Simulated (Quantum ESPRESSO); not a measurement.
## Bands by layer and vacuum level of monolayer T-TiTe2

How far below the vacuum do the levels of monolayer T-TiTe2 lie, and where along the normal do they sit? Spin–orbit coupling is left out of the bands unless a step names it.

What experiments report for this system:
- Band energy, conduction band minimum at M against Fermi level: -0.08 eV (ARPES, 21.2 eV photons; MBE-grown single layer, measured above the CDW transition; Relative to Fermi level, so depends on doping and substrate charge transfer; telluride end of the alloy series). “Controlling the Charge Density Wave Transition in Single-Layer TiTe2xSe2(1–x) Alloys by Band Gap Engineering”, 2023, pmc:10786161.

Main program and level: Quantum ESPRESSO 7.5; DFT, PBEsol, plane waves, ultrasoft GBRV pseudopotentials, scalar-relativistic.

## (1) Set-up

Symmetry: P-3m1, No. 164, trigonal system. Conventional cell: a = 3.777 Å, b = 3.777 Å, c = 6.498 Å, α = 90.00°, β = 90.00°, γ = 120.00°. Nearest to Te lie 3 Ti at 2.77 Å. Nearest to Ti lie 6 Te at 2.77 Å. Farther neighbours and most contacts between anions are not listed.

## (2) The crystal that the slab is cut from: self-consistent run

The crystal itself, as given and without relaxation, is the reference for what the surface changes.

Input file scf.in:

```
&control
  calculation = 'scf'
  prefix = 'pes'
  outdir = './tmp'
  pseudo_dir = './pp'
  tprnfor = .true.
  tstress = .true.
/
&system
  ibrav = 0
  nat = 3
  ntyp = 2
  ecutwfc = 40.0
  ecutrho = 200.0
  occupations = 'smearing'
  nbnd = 24
  smearing = 'fd'
  degauss = 0.00147
/
&electrons
  conv_thr = 1.8e-08
  mixing_beta = 0.5
  electron_maxstep = 120
/
ATOMIC_SPECIES
Te 127.6000 te_pbesol_v1.uspp.F.UPF
Ti 47.8670 ti_pbesol_v1.4.uspp.F.UPF
CELL_PARAMETERS angstrom
 3.777000000 0.000000000 0.000000000
 -1.888500000 3.270977950 0.000000000
 0.000000000 0.000000000 6.498000000
ATOMIC_POSITIONS crystal
Te 0.333333333 0.666666667 0.737200000
Te 0.666666667 0.333333333 0.262800000
Ti 0.000000000 0.000000000 0.000000000
K_POINTS automatic
12 12 4 0 0 0
```

On the command line:

```
OMP_NUM_THREADS=1 mpirun -n 4 pw.x -nk 4 -in scf.in > scf.out
```

Output:

```text
Program PWSCF v.7.5 starts

     This program is part of the open-source Quantum ESPRESSO suite
     for quantum simulation of materials; please cite
         "P. Giannozzi et al., J. Phys.:Condens. Matter 21 395502 (2009);
         "P. Giannozzi et al., J. Phys.:Condens. Matter 29 465901 (2017);
         "P. Giannozzi et al., J. Chem. Phys. 152 154105 (2020);
          URL
     in publications or presentations arising from this work. More details at

     Parallel version (MPI & OpenMP), running on       4 processor cores
     Number of MPI processes:                 4
     Threads/MPI process:                     1

     MPI processes distributed on     1 nodes
     57222 MiB available memory on the printing compute node when the environment starts

     Current dimensions of program PWSCF are:
     Max number of different atomic species (ntypx) = 10
     Max number of k-points (npk) =  40000
     Max angular momentum in pseudopotentials (lmaxx) =  4
     Message from routine setup:
     using ibrav=0 with symmetry is DISCOURAGED, use correct ibrav instead

     K-points division:     npool     =       4
     Subspace diagonalization in iterative solution of the eigenvalue problem:
     a serial algorithm will be used

     G-vector sticks info
     --------------------
     sticks:   dense  smooth     PW     G-vecs:    dense   smooth      PW
     Sum         703     559    163                25801    18571    3069

     Using Slab Decomposition

     bravais-lattice index     =            0
     lattice parameter (alat)  =       7.1375  a.u.
     unit-cell volume          =     541.7525 (a.u.)^3
     number of atoms/cell      =            3
     number of atomic types    =            2
     number of electrons       =        24.00
     number of Kohn-Sham states=           24
     kinetic-energy cutoff     =      40.0000  Ry
     charge density cutoff     =     200.0000  Ry
     scf convergence threshold =      1.8E-08
     mixing beta               =       0.5000
     number of iterations used =            8  plain     mixing
     Exchange-correlation= SLA  PW   PSX  PSC
                           (   1   4  10   8   0   0   0)

     celldm(1)=   7.137496  celldm(2)=   0.000000  celldm(3)=   0.000000
     celldm(4)=   0.000000  celldm(5)=   0.000000  celldm(6)=   0.000000

     crystal axes: (cart. coord. in units of alat)
               a(1) = (   1.000000   0.000000   0.000000 )
               a(2) = (  -0.500000   0.866025   0.000000 )
               a(3) = (   0.000000   0.000000   1.720413 )

     reciprocal axes: (cart. coord. in units 2 pi/alat)
               b(1) = (  1.000000  0.577350 -0.000000 )
               b(2) = (  0.000000  1.154701  0.000000 )
               b(3) = (  0.000000 -0.000000  0.581256 )

     PseudoPot. # 1 for Te read from file:
     ./pp/te_pbesol_v1.uspp.F.UPF
     Pseudo is Ultrasoft + core correction, Zval =  6.0
     Generated by new atomic code, or converted to UPF format
     Using radial grid of  891 points,  5 beta functions with:
                l(1) =   0
                l(2) =   0
                l(3) =   1
                l(4) =   1
                l(5) =   2
     Q(r) pseudized with  6 coefficients,  rinner =    1.800   1.800   1.800
                                                       1.800   1.800

     PseudoPot. # 2 for Ti read from file:
     ./pp/ti_pbesol_v1.4.uspp.F.UPF
     Pseudo is Ultrasoft + core correction, Zval = 12.0
     Generated by new atomic code, or converted to UPF format
     Using radial grid of  851 points,  6 beta functions with:
                l(1) =   0
                l(2) =   0
                l(3) =   1
                l(4) =   1
                l(5) =   2
                l(6) =   2
     Q(r) pseudized with  6 coefficients,  rinner =    1.000   1.000   1.000
                                                       1.000   1.000

     atomic species   valence    mass     pseudopotential
     Te                6.00   127.60000     Te( 1.00)
     Ti               12.00    47.86700     Ti( 1.00)

     12 Sym. Ops., with inversion, found

   Cartesian axes

     site n.     atom                  positions (alat units)
         1        Te     tau(   1) = (  -0.0000000   0.5773503   1.2682885  )
         2        Te     tau(   2) = (   0.5000000   0.2886751   0.4521245  )
         3        Ti     tau(   3) = (   0.0000000   0.0000000   0.0000000  )

     number of k points=    69  Fermi-Dirac smearing, width (Ry)=  0.0015
                       cart. coord. in units 2pi/alat
        k(    1) = (   0.0000000   0.0000000   0.0000000), wk =   0.0034722
        k(    2) = (   0.0000000   0.0000000   0.1453139), wk =   0.0069444
        k(    3) = (   0.0000000   0.0000000  -0.2906279), wk =   0.0034722
        k(    4) = (   0.0000000   0.0962250   0.0000000), wk =   0.0208333
        k(    5) = (   0.0000000   0.0962250   0.1453139), wk =   0.0208333
        k(    6) = (   0.0000000   0.0962250  -0.2906279), wk =   0.0208333
        k(    7) = (   0.0000000   0.1924501   0.0000000), wk =   0.0208333
        k(    8) = (   0.0000000   0.1924501   0.1453139), wk =   0.0208333
        k(    9) = (   0.0000000   0.1924501  -0.2906279), wk =   0.0208333
        k(   10) = (   0.0000000   0.2886751   0.0000000), wk =   0.0208333
        k(   11) = (   0.0000000   0.2886751   0.1453139), wk =   0.0208333
        k(   12) = (   0.0000000   0.2886751  -0.2906279), wk =   0.0208333
        k(   13) = (   0.0000000   0.3849002   0.0000000), wk =   0.0208333
        k(   14) = (   0.0000000   0.3849002   0.1453139), wk =   0.0208333
        k(   15) = (   0.0000000   0.3849002  -0.2906279), wk =   0.0208333
        k(   16) = (   0.0000000   0.4811252   0.0000000), wk =   0.0208333
[...]
k(   62) = (   0.0000000   0.4811252  -0.1453139), wk =   0.0208333
        k(   63) = (  -0.0833333   0.2405626  -0.1453139), wk =   0.0416667
        k(   64) = (  -0.0833333   0.3367877  -0.1453139), wk =   0.0416667
        k(   65) = (  -0.0833333   0.4330127  -0.1453139), wk =   0.0416667
        k(   66) = (  -0.0833333   0.5292377  -0.1453139), wk =   0.0416667
        k(   67) = (  -0.1666667   0.3849002  -0.1453139), wk =   0.0416667
        k(   68) = (  -0.1666667   0.4811252  -0.1453139), wk =   0.0416667
        k(   69) = (  -0.2500000   0.5292377  -0.1453139), wk =   0.0416667

     Dense  grid:    25801 G-vectors     FFT dimensions: (  36,  36,  60)

     Smooth grid:    18571 G-vectors     FFT dimensions: (  30,  30,  50)

     Estimated max dynamical RAM per process >      56.66 MB

[...]
k = 0.0000 0.0000-0.2906 (  2316 PWs)   bands (ev):

   -49.4057 -25.7624 -25.7624 -25.7229  -4.0858  -3.8640   4.5048   5.1607
     6.2335   6.2335   8.2241   8.2241   8.5988   8.5988   8.8591  11.3519
    11.3519  13.3297  14.6909  15.4373  15.4373  17.0301  17.0301  17.1173

          k = 0.0000 0.0962 0.0000 (  2313 PWs)   bands (ev):

   -49.4055 -25.7653 -25.7631 -25.7222  -4.5243  -3.0552   2.6722   5.9642
     6.1800   7.7264   7.9907   8.1693   8.3556   8.8534   9.0390  10.6483
    10.8715  13.4125  14.0524  15.3195  15.8652  16.9418  17.2747  17.5939

          k = 0.0000 0.0962 0.1453 (  2305 PWs)   bands (ev):

   -49.4055 -25.7653 -25.7631 -25.7222  -4.3647  -3.3416   3.2914   5.9101
     6.2386   6.9196   7.7427   7.8900   8.4130   8.8850   9.2456  10.5462
    11.2336  13.5786  14.8898  15.4695  15.6147  16.0836  16.5224  17.5746

          k = 0.0000 0.0962-0.2906 (  2314 PWs)   bands (ev):

   -49.4055 -25.7653 -25.7631 -25.7222  -4.0123  -3.8085   4.5699   5.0079
[...]
k = 0.0000 0.1925 0.0000 (  2313 PWs)   bands (ev):

[...]
k = 0.0000 0.1925 0.1453 (  2308 PWs)   bands (ev):

[...]
k = 0.0000 0.1925-0.2906 (  2316 PWs)   bands (ev):

[...]
k = 0.0000 0.2887 0.0000 (  2308 PWs)   bands (ev):

[...]
k = 0.0000 0.2887 0.1453 (  2306 PWs)   bands (ev):

[...]
k = 0.0000 0.2887-0.2906 (  2310 PWs)   bands (ev):

[...]
k = 0.0000 0.3849 0.0000 (  2306 PWs)   bands (ev):

[...]
k = 0.0000 0.3849 0.1453 (  2315 PWs)   bands (ev):

[...]
k = 0.0000 0.3849-0.2906 (  2320 PWs)   bands (ev):

[...]
k = 0.0000 0.4811 0.0000 (  2318 PWs)   bands (ev):

[...]
k = 0.0000 0.4811 0.1453 (  2315 PWs)   bands (ev):

[...]
k = 0.0000 0.4811-0.2906 (  2324 PWs)   bands (ev):

[...]
k = 0.0000-0.5774 0.0000 (  2300 PWs)   bands (ev):

[...]
k = 0.0000-0.5774 0.1453 (  2314 PWs)   bands (ev):

[...]
k = 0.0000-0.5774-0.2906 (  2348 PWs)   bands (ev):

[...]
k = 0.0833 0.1443 0.0000 (  2325 PWs)   bands (ev):

[...]
k = 0.0833 0.1443 0.1453 (  2311 PWs)   bands (ev):

[...]
k = 0.0833 0.1443-0.2906 (  2310 PWs)   bands (ev):

[...]
k = 0.0833 0.2406 0.0000 (  2311 PWs)   bands (ev):

[...]
k = 0.0833 0.2406 0.1453 (  2310 PWs)   bands (ev):

[...]
k = 0.0833 0.2406-0.2906 (  2314 PWs)   bands (ev):

[...]
k = 0.0833 0.3368-0.2906 (  2304 PWs)   bands (ev):

[...]
k = 0.0833 0.4330-0.2906 (  2318 PWs)   bands (ev):

[...]
k = 0.0833 0.5292-0.2906 (  2318 PWs)   bands (ev):

[...]
k = 0.1667 0.2887-0.2906 (  2298 PWs)   bands (ev):

[...]
k = 0.1667 0.3849-0.2906 (  2302 PWs)   bands (ev):

[...]
k = 0.1667 0.4811-0.2906 (  2312 PWs)   bands (ev):

[...]
k = 0.1667 0.5774 0.0000 (  2316 PWs)   bands (ev):

[...]
k = 0.1667 0.5774 0.1453 (  2317 PWs)   bands (ev):

[...]
k = 0.1667 0.5774-0.2906 (  2330 PWs)   bands (ev):

[...]
k = 0.2500 0.4330 0.0000 (  2325 PWs)   bands (ev):

[...]
k = 0.2500 0.4330 0.1453 (  2320 PWs)   bands (ev):

[...]
k = 0.2500 0.4330-0.2906 (  2304 PWs)   bands (ev):

[...]
k = 0.2500 0.5292 0.0000 (  2331 PWs)   bands (ev):

[...]
k = 0.2500 0.5292 0.1453 (  2323 PWs)   bands (ev):

[...]
k = 0.2500 0.5292-0.2906 (  2320 PWs)   bands (ev):

[...]
k = 0.3333 0.5774 0.0000 (  2337 PWs)   bands (ev):

[...]
k = 0.3333 0.5774 0.1453 (  2337 PWs)   bands (ev):

[...]
k = 0.3333 0.5774-0.2906 (  2328 PWs)   bands (ev):

[...]
k = 0.0000 0.0962-0.1453 (  2305 PWs)   bands (ev):

[...]
k = 0.0000 0.1925-0.1453 (  2308 PWs)   bands (ev):

[...]
k = 0.0000 0.2887-0.1453 (  2306 PWs)   bands (ev):

[...]
k = 0.0000 0.3849-0.1453 (  2315 PWs)   bands (ev):

[...]
k = 0.0000 0.4811-0.1453 (  2315 PWs)   bands (ev):

[...]
k =-0.0833 0.2406-0.1453 (  2310 PWs)   bands (ev):

[...]
k =-0.0833 0.3368-0.1453 (  2311 PWs)   bands (ev):

[...]
k =-0.0833 0.4330-0.1453 (  2315 PWs)   bands (ev):

[...]
k =-0.0833 0.5292-0.1453 (  2321 PWs)   bands (ev):

[...]
k =-0.1667 0.3849-0.1453 (  2313 PWs)   bands (ev):

[...]
5.0747   5.5570   6.0649   6.7527   8.3025   9.0965   9.3459   9.8358
    10.8116  13.3871  14.1017  14.6702  15.7594  16.5855  17.3801  18.1662

          k =-0.1667 0.4811-0.1453 (  2318 PWs)   bands (ev):

   -49.4026 -25.7997 -25.7780 -25.7135  -2.9415  -2.5479   3.2483   3.8257
     5.0871   5.4391   5.8648   6.4539   8.3416   9.1167   9.2843   9.9214
    10.6563  13.1234  14.0052  14.4166  15.3659  16.1877  18.3541  18.7470

          k =-0.2500 0.5292-0.1453 (  2323 PWs)   bands (ev):

   -49.4024 -25.7974 -25.7851 -25.7126  -2.6978  -2.5157   3.4196   3.8723
     4.4802   5.2921   5.6276   6.0780   8.6386   9.0773   9.1141  10.0539
    10.6206  12.7226  14.1233  14.8563  16.0915  17.1143  17.7944  18.6646

     the Fermi energy is     7.8865 ev

!    total energy              =    -172.17202181 Ry
     estimated scf accuracy    <          9.7E-09 Ry
     smearing contrib. (-TS)   =      -0.00015023 Ry
     internal energy E=F+TS    =    -172.17187159 Ry

     The total energy is F=E-TS. E is the sum of the following terms:
     one-electron contribution =     -80.83530747 Ry
     hartree contribution      =      48.17655737 Ry
     xc contribution           =     -46.60862072 Ry
     ewald contribution        =     -92.90450077 Ry

     convergence has been achieved in  10 iterations

     negative rho (up, down):  1.071E-03 0.000E+00

     Forces acting on atoms (cartesian axes, Ry/au):

     atom    1 type  1   force =    -0.00000000    0.00000000    0.00392243
     atom    2 type  1   force =     0.00000000    0.00000000   -0.00392243
     atom    3 type  2   force =     0.00000000    0.00000000    0.00000000

     Total force =     0.005547     Total SCF correction =     0.000191

     Computing stress (Cartesian axis) and pressure

     negative rho (up, down):  1.071E-03 0.000E+00
          total   stress  (Ry/bohr**3)                   (kbar)     P=      -22.27
  -0.00016680  -0.00000000   0.00000000          -24.54       -0.00        0.00
  -0.00000000  -0.00016680   0.00000000           -0.00      -24.54        0.00
   0.00000000   0.00000000  -0.00012047            0.00        0.00      -17.72

     XML data file, charge density, pseudopotentials, collected wavefunctions

     Called by init_run:

     Called by electrons:

     Called by c_bands:

     Called by *egterg:

     Called by h_psi:
                                        0.00s GPU  (     693 calls)

     General routines

     Parallel routines

=------------------------------------------------------------------------------=
   JOB DONE.
=------------------------------------------------------------------------------=
```

Elapsed: 6.9 s, on 4 MPI ranks of AMD EPYC 9R45, shared host; 25 s of CPU time.

Numbers from this step:

| Item | Value |
| --- | --- |
| free energy | -2342.5197 eV |
| Fermi energy | 7.887 eV |
| pressure | -2.227 GPa |

The run ends at a pressure of -2.23 GPa, with forces up to 0.10 eV/Å.

[end of part 1 of 7]

[Logs are printed without paths, hosts, clocks, repeated set-up lines and the standing remarks that a program may print on its own settings, such as how far it seeks lower states.]

[Hosts, paths, dates, database ids (printed as entryN), source tags and the programs' standing remarks are cut or masked in the printed files.]

[Maps of the electrostatic potential energy from the unnamed code leave out the sawtooth potential of an applied field or a dipole correction, so their vacuum need not be flat; work functions include it.]
